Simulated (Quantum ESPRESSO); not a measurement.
# KBr (Fm-3m): phonons by level of theory

Wanted: the same phonon run on KBr (Fm-3m) at several levels.

Method: DFT LDA, scalar-relativistic, plane waves, PseudoDojo norm-conserving pseudopotentials, in Quantum ESPRESSO 7.5.

## Step 1: The structure

Symmetry: Fm-3m, No. 225, cubic system. Conventional cell: a = 6.600 Å, b = 6.600 Å, c = 6.600 Å, α = 90.00°, β = 90.00°, γ = 90.00°. K has 6 Br at 3.30 Å nearest. Nearest to Br lie 6 K at 3.30 Å. Farther neighbours and most contacts between anions are not listed.

## Step 2: A probe with smearing

Before anything dear is run, a loose run with smearing shows whether this is a metal and how far the cell is from rest.

probe.in reads:

```
&control
   calculation = 'scf'
   prefix = 'x'
   outdir = './tmp'
   pseudo_dir = './pseudo'
   tprnfor = .true.
   tstress = .true.
   verbosity = 'high'
/
&system
   ibrav = 0
   nat = 2
   ntyp = 2
   ecutwfc = 72.0
   occupations = 'smearing'
   smearing = 'gaussian'
   degauss = 0.01
/
&electrons
   conv_thr = 1.0d-07
   mixing_beta = 0.7
   electron_maxstep = 100
/
ATOMIC_SPECIES
 K      39.0983  K.upf
 Br     79.9040  Br.upf
CELL_PARAMETERS angstrom
     0.000000000    3.300000000    3.300000000
     3.300000000    0.000000000    3.300000000
     3.300000000    3.300000000    0.000000000
ATOMIC_POSITIONS crystal
 K      0.000000000   0.000000000   0.000000000
 Br     0.500000000   0.500000000   0.500000000
K_POINTS automatic
 6 6 6 0 0 0
```

Launch:

```bash
OMP_NUM_THREADS=1 mpirun -n 4 pw.x -nk 4 -in probe.in > probe.out
```

What it wrote:

```text
[banners, grids, parts of the stress and lines that vanish by symmetry left out]
Program PWSCF v.7.5
     Message from routine setup:
     using ibrav=0 with symmetry is DISCOURAGED, use correct ibrav instead
[...]
kinetic-energy cutoff     =      72.0000  Ry
     charge density cutoff     =     288.0000  Ry
     scf convergence threshold =      1.0E-07
[...]
Exchange-correlation= SLA  PW   NOGX NOGC
                           (   1   4   0   0   0   0   0)
[...]
48 Sym. Ops., with inversion, found
[...]
(     0          1          0      )
                  (     0          0          1      )
[...]
( -0.0000000  1.0000000  0.0000000 )
                  ( -0.0000000  0.0000000  1.0000000 )
[...]
(     1          0         -1      )
                  (     0          0         -1      )
[...]
(    -1          1          0      )
                  (     0          1         -1      )
[...]
( -1.0000000  0.0000000 -0.0000000 )
                  ( -0.0000000  1.0000000 -0.0000000 )
[...]
number of k points=    16  Gaussian smearing, width (Ry)=  0.0100
[...]
c_bands:  1 eigenvalues not converged
[...]
End of self-consistent calculation
[...]
the Fermi energy is     2.0236 ev
!    total energy              =     -91.66357699 Ry
[...]
convergence has been achieved in   7 iterations
[...]
atom    1 type  1   force =    -0.00000000    0.00000000    0.00000000
     atom    2 type  2   force =    -0.00000000   -0.00000000    0.00000000
[...]
Total force =     0.000000     Total SCF correction =     0.000000
[...]
total   stress  (Ry/bohr**3)                   (kbar)     P=      -16.62
[...]
XML data file, charge density, pseudopotentials, collected wavefunctions

   JOB DONE.
```

Elapsed: 11 s, on 4 MPI ranks of Intel Xeon at 2.70GHz, shared host.

This step gave:

```yaml
volume_per_atom: 35.94 Å³
pressure: -1.662 GPa
gap_on_the_k_mesh: 4.032 eV
```

A gap of 4.0 eV opens on this mesh, so the crystal is taken as an insulator; the start stands at -1.7 GPa.

## Step 3: Relaxation

The relaxation runs at a cutoff a fifth above that of the response, since stress converges more slowly with the basis than frequencies do. Forces and stress are brought to rest with tight thresholds.

relax.in reads:

```
&control
   calculation = 'vc-relax'
   prefix = 'x'
   outdir = './tmp'
   pseudo_dir = './pseudo'
   tprnfor = .true.
   tstress = .true.
   forc_conv_thr = 2.0d-05
   etot_conv_thr = 1.0d-07
   nstep = 40
/
&system
   ibrav = 0
   nat = 2
   ntyp = 2
   ecutwfc = 86
   occupations = 'fixed'
   nbnd = 10
/
&electrons
   conv_thr = 1.0d-11
   mixing_beta = 0.7
   electron_maxstep = 100
/
&ions
/
&cell
   press_conv_thr = 0.2
/
ATOMIC_SPECIES
 K      39.0983  K.upf
 Br     79.9040  Br.upf
CELL_PARAMETERS angstrom
     0.000000000    3.300000000    3.300000000
     3.300000000    0.000000000    3.300000000
     3.300000000    3.300000000    0.000000000
ATOMIC_POSITIONS crystal
 K      0.000000000   0.000000000   0.000000000
 Br     0.500000000   0.500000000   0.500000000
K_POINTS automatic
 6 6 6 0 0 0
```

Launch:

```bash
OMP_NUM_THREADS=1 mpirun -n 4 pw.x -nk 4 -in relax.in > relax.out
```

What it wrote:

```text
[banners, grids, parts of the stress and lines that vanish by symmetry left out]
[banner, memory and clock lines left out]
Program PWSCF v.7.5

[...]
kinetic-energy cutoff     =      86.0000  Ry
     charge density cutoff     =     344.0000  Ry
     scf convergence threshold =      1.0E-11
[...]
energy convergence thresh.=      1.0E-07
     force convergence thresh. =      2.0E-05
     press convergence thresh. =      2.0E-01
     Exchange-correlation= SLA  PW   NOGX NOGC
                           (   1   4   0   0   0   0   0)
[...]
48 Sym. Ops., with inversion, found
[...]
number of k points=    16
[...]
End of self-consistent calculation
[...]
highest occupied, lowest unoccupied level (ev):     0.8343    4.8662
!    total energy              =     -91.66359248 Ry
[...]
convergence has been achieved in   9 iterations
[...]
atom    1 type  1   force =    -0.00000000   -0.00000000    0.00000000
     atom    2 type  2   force =    -0.00000000   -0.00000000    0.00000000
     Total force =     0.000000     Total SCF correction =     0.000000
[...]
total   stress  (Ry/bohr**3)                   (kbar)     P=      -16.57
[...]
number of bfgs steps    =   0
[...]
CELL_PARAMETERS (angstrom)
[...]
ATOMIC_POSITIONS (crystal)
K                0.0000000000        0.0000000000       -0.0000000000
Br               0.5000000000        0.5000000000        0.5000000000
[...]
New effective cutoffs (rho, wfc):  345.83   86.46
[...]
End of self-consistent calculation
[...]
highest occupied, lowest unoccupied level (ev):     0.8923    4.9458
!    total energy              =     -91.66403901 Ry
[...]
convergence has been achieved in   7 iterations
[...]
atom    1 type  1   force =     0.00000000   -0.00000000   -0.00000000
     atom    2 type  2   force =    -0.00000000    0.00000000    0.00000000
     Total force =     0.000000     Total SCF correction =     0.000000
[...]
total   stress  (Ry/bohr**3)                   (kbar)     P=      -15.58
[...]
number of bfgs steps    =   1
[...]
WARNING: bfgs curvature condition failed, Theta= 0.856
[...]
CELL_PARAMETERS (angstrom)
[...]
ATOMIC_POSITIONS (crystal)
K               -0.0000000000        0.0000000000        0.0000000000
Br               0.5000000000        0.5000000000        0.5000000000
[...]
New effective cutoffs (rho, wfc):  348.78   87.20
[...]
End of self-consistent calculation
[...]
highest occupied, lowest unoccupied level (ev):     0.9807    5.0673
!    total energy              =     -91.66465110 Ry
[...]
convergence has been achieved in   8 iterations
[...]
atom    1 type  1   force =     0.00000000    0.00000000   -0.00000000
     atom    2 type  2   force =    -0.00000000   -0.00000000    0.00000000
     Total force =     0.000000     Total SCF correction =     0.000000
[...]
total   stress  (Ry/bohr**3)                   (kbar)     P=      -13.99
[...]
number of bfgs steps    =   2
[...]
CELL_PARAMETERS (angstrom)
[...]
ATOMIC_POSITIONS (crystal)
[...]
New effective cutoffs (rho, wfc):  353.27   88.33
[...]
End of self-consistent calculation
[...]
atom    2 type  2   force =    -0.00000000    0.00000000    0.00000000
     Total force =     0.000000     Total SCF correction =     0.000000
[...]
total   stress  (Ry/bohr**3)                   (kbar)     P=       -6.86
[...]
number of bfgs steps    =   4
[...]
CELL_PARAMETERS (angstrom)
[...]
ATOMIC_POSITIONS (crystal)
[...]
New effective cutoffs (rho, wfc):  370.53   92.64
[...]
highest occupied, lowest unoccupied level (ev):     1.6571    5.9982
!    total energy              =     -91.66665306 Ry
[...]
convergence has been achieved in   7 iterations
[...]
atom    1 type  1   force =     0.00000000    0.00000000    0.00000000
     atom    2 type  2   force =    -0.00000000    0.00000000   -0.00000000
     Total force =     0.000000     Total SCF correction =     0.000000
[...]
total   stress  (Ry/bohr**3)                   (kbar)     P=        1.12
[...]
number of bfgs steps    =   5
[...]
CELL_PARAMETERS (angstrom)
[...]
ATOMIC_POSITIONS (crystal)
[...]
New effective cutoffs (rho, wfc):  369.08   92.28
[...]
highest occupied, lowest unoccupied level (ev):     1.6108    5.9344
!    total energy              =     -91.66666202 Ry
[...]
convergence has been achieved in   8 iterations
[...]
atom    1 type  1   force =    -0.00000000   -0.00000000    0.00000000
     atom    2 type  2   force =     0.00000000    0.00000000   -0.00000000
     Total force =     0.000000     Total SCF correction =     0.000000
[...]
total   stress  (Ry/bohr**3)                   (kbar)     P=       -0.08
[...]
number of bfgs steps    =   6
[...]
CELL_PARAMETERS (angstrom)
[...]
ATOMIC_POSITIONS (crystal)
[...]
New effective cutoffs (rho, wfc):  369.18   92.30
[...]
End of self-consistent calculation
[...]
highest occupied, lowest unoccupied level (ev):     1.6140    5.9388
!    total energy              =     -91.66666208 Ry
[...]
convergence has been achieved in   5 iterations
[...]
atom    1 type  1   force =    -0.00000000    0.00000000   -0.00000000
     atom    2 type  2   force =     0.00000000   -0.00000000    0.00000000
     Total force =     0.000000     Total SCF correction =     0.000000
[...]
total   stress  (Ry/bohr**3)                   (kbar)     P=       -0.00
[...]
bfgs converged in   8 scf cycles and   7 bfgs steps
[...]
End of BFGS Geometry Optimization
     Final enthalpy           =     -91.6666620755 Ry
     File ./tmp/x.bfgs deleted, as requested
[...]
CELL_PARAMETERS (angstrom)
[...]
ATOMIC_POSITIONS (crystal)
K                0.0000000000       -0.0000000000       -0.0000000000
Br               0.5000000000        0.5000000000        0.5000000000
[...]
Final scf calculation at the relaxed structure.
[...]
kinetic-energy cutoff     =      86.0000  Ry
     charge density cutoff     =     344.0000  Ry
     scf convergence threshold =      1.0E-13
[...]
press convergence thresh. =      2.0E-01
     Exchange-correlation= SLA  PW   NOGX NOGC
                           (   1   4   0   0   0   0   0)
[...]
48 Sym. Ops., with inversion, found
[...]
number of k points=    16
[...]
c_bands:  1 eigenvalues not converged
     c_bands:  1 eigenvalues not converged
     c_bands:  1 eigenvalues not converged
[...]
End of self-consistent calculation
[...]
highest occupied, lowest unoccupied level (ev):     1.6140    5.9388
!    total energy              =     -91.66665693 Ry
[...]
convergence has been achieved in  11 iterations
[...]
atom    1 type  1   force =     0.00000000    0.00000000    0.00000000
     atom    2 type  2   force =    -0.00000000   -0.00000000    0.00000000
     Total force =     0.000000     Total SCF correction =     0.000000
[...]
total   stress  (Ry/bohr**3)                   (kbar)     P=       -0.00
[...]
XML data file, charge density, pseudopotentials, collected wavefunctions
```

It took 63 s on 4 MPI ranks; 4.2 min of CPU time.

Step by step:

```tsv
step	energy less that of the first step (eV)	largest force (eV/Å)	pressure (GPa)	volume (Å³)
1	0.0000	0.0000	-1.66	71.87
2	-0.0061	0.0000	-1.56	71.27
3	-0.0144	0.0000	-1.40	70.37
4	-0.0250	0.0000	-1.14	69.03
5	-0.0363	0.0000	-0.69	67.05
6	-0.0416	0.0000	0.11	64.26
7	-0.0418	0.0000	-0.01	64.64
8	-0.0418	0.0000	0.00	64.61
9	-0.0417	0.0000	0.00	64.61
```

```tsv
conventional cell, symmetrised	before	after	change
a (Å)	6.600	6.370	-3.5 %
b (Å)	6.600	6.370	-3.5 %
c (Å)	6.600	6.370	-3.5 %
volume (Å³/atom)	35.94	32.31	-10.1 %
```

Final coordinates:

```
CELL_PARAMETERS angstrom
0.00000 3.18493 3.18493
3.18493 0.00000 3.18493
3.18493 3.18493 0.00000
ATOMIC_POSITIONS crystal
K 0.00000 0.00000 0.00000
Br 0.50000 0.50000 0.50000
```

The last row of the table of steps is pw.x's closing run on a basis chosen anew for the final cell, so its energy can jump.

Read from the output:

```
volume per atom   : 32.31 Å³
pressure          : 0 GPa
gap on the k-mesh : 4.325 eV
```

The volume changes by -10.1 % from the cell with which this run began.

## Step 4: Ground state

Perturbation theory inherits every error of the wavefunctions, so the threshold is set near the limit of the arithmetic. With a gap, occupations are fixed, which also allows the response to an electric field.

scf.in reads:

```
&control
   calculation = 'scf'
   prefix = 'x'
   outdir = './tmp'
   pseudo_dir = './pseudo'
   tprnfor = .true.
   tstress = .true.
/
&system
   ibrav = 0
   nat = 2
   ntyp = 2
   ecutwfc = 72.0
   occupations = 'fixed'
   nbnd = 10
/
&electrons
   conv_thr = 1.0d-12
   mixing_beta = 0.7
   electron_maxstep = 100
/
ATOMIC_SPECIES
 K      39.0983  K.upf
 Br     79.9040  Br.upf
CELL_PARAMETERS angstrom
     0.000000000    3.184931703    3.184931703
     3.184931703    0.000000000    3.184931703
     3.184931703    3.184931703    0.000000000
ATOMIC_POSITIONS crystal
 K      0.000000000   0.000000000   0.000000000
 Br     0.500000000   0.500000000   0.500000000
K_POINTS automatic
 6 6 6 0 0 0
```

Launch:

```bash
OMP_NUM_THREADS=1 mpirun -n 4 pw.x -nk 4 -in scf.in > scf.out
```

What it wrote:

```text
[banners, grids, parts of the stress and lines that vanish by symmetry left out]
[banner, memory and clock lines left out]
Program PWSCF v.7.5

[...]
kinetic-energy cutoff     =      72.0000  Ry
     charge density cutoff     =     288.0000  Ry
     scf convergence threshold =      1.0E-12
[...]
Exchange-correlation= SLA  PW   NOGX NOGC
                           (   1   4   0   0   0   0   0)
[...]
48 Sym. Ops., with inversion, found
[...]
number of k points=    16
[...]
End of self-consistent calculation
[...]
highest occupied, lowest unoccupied level (ev):     1.6140    5.9388
!    total energy              =     -91.66664128 Ry
[...]
convergence has been achieved in  10 iterations
[...]
atom    1 type  1   force =     0.00000000   -0.00000000   -0.00000000
     atom    2 type  2   force =    -0.00000000   -0.00000000   -0.00000000
     Total force =     0.000000     Total SCF correction =     0.000000
[...]
total   stress  (Ry/bohr**3)                   (kbar)     P=       -0.05
[...]
XML data file, charge density, pseudopotentials, collected wavefunctions
```

The job ended after 8.9 s (4 MPI ranks).

Numbers from this step:

```yaml
pressure: -0.005 GPa
```

The cell stands at -0.005 GPa, close enough for phonons.

[end of part 1 of 4]

[Host names and launcher messages were left out of these logs when they were recorded.]

[Logs are printed without paths, hosts, clocks, repeated set-up lines and the standing remarks that a program may print on its own settings, such as how far it seeks lower states.]

[Hosts, paths, dates, database ids (printed as entryN), source tags and the programs' standing remarks are cut or masked in the printed files.]
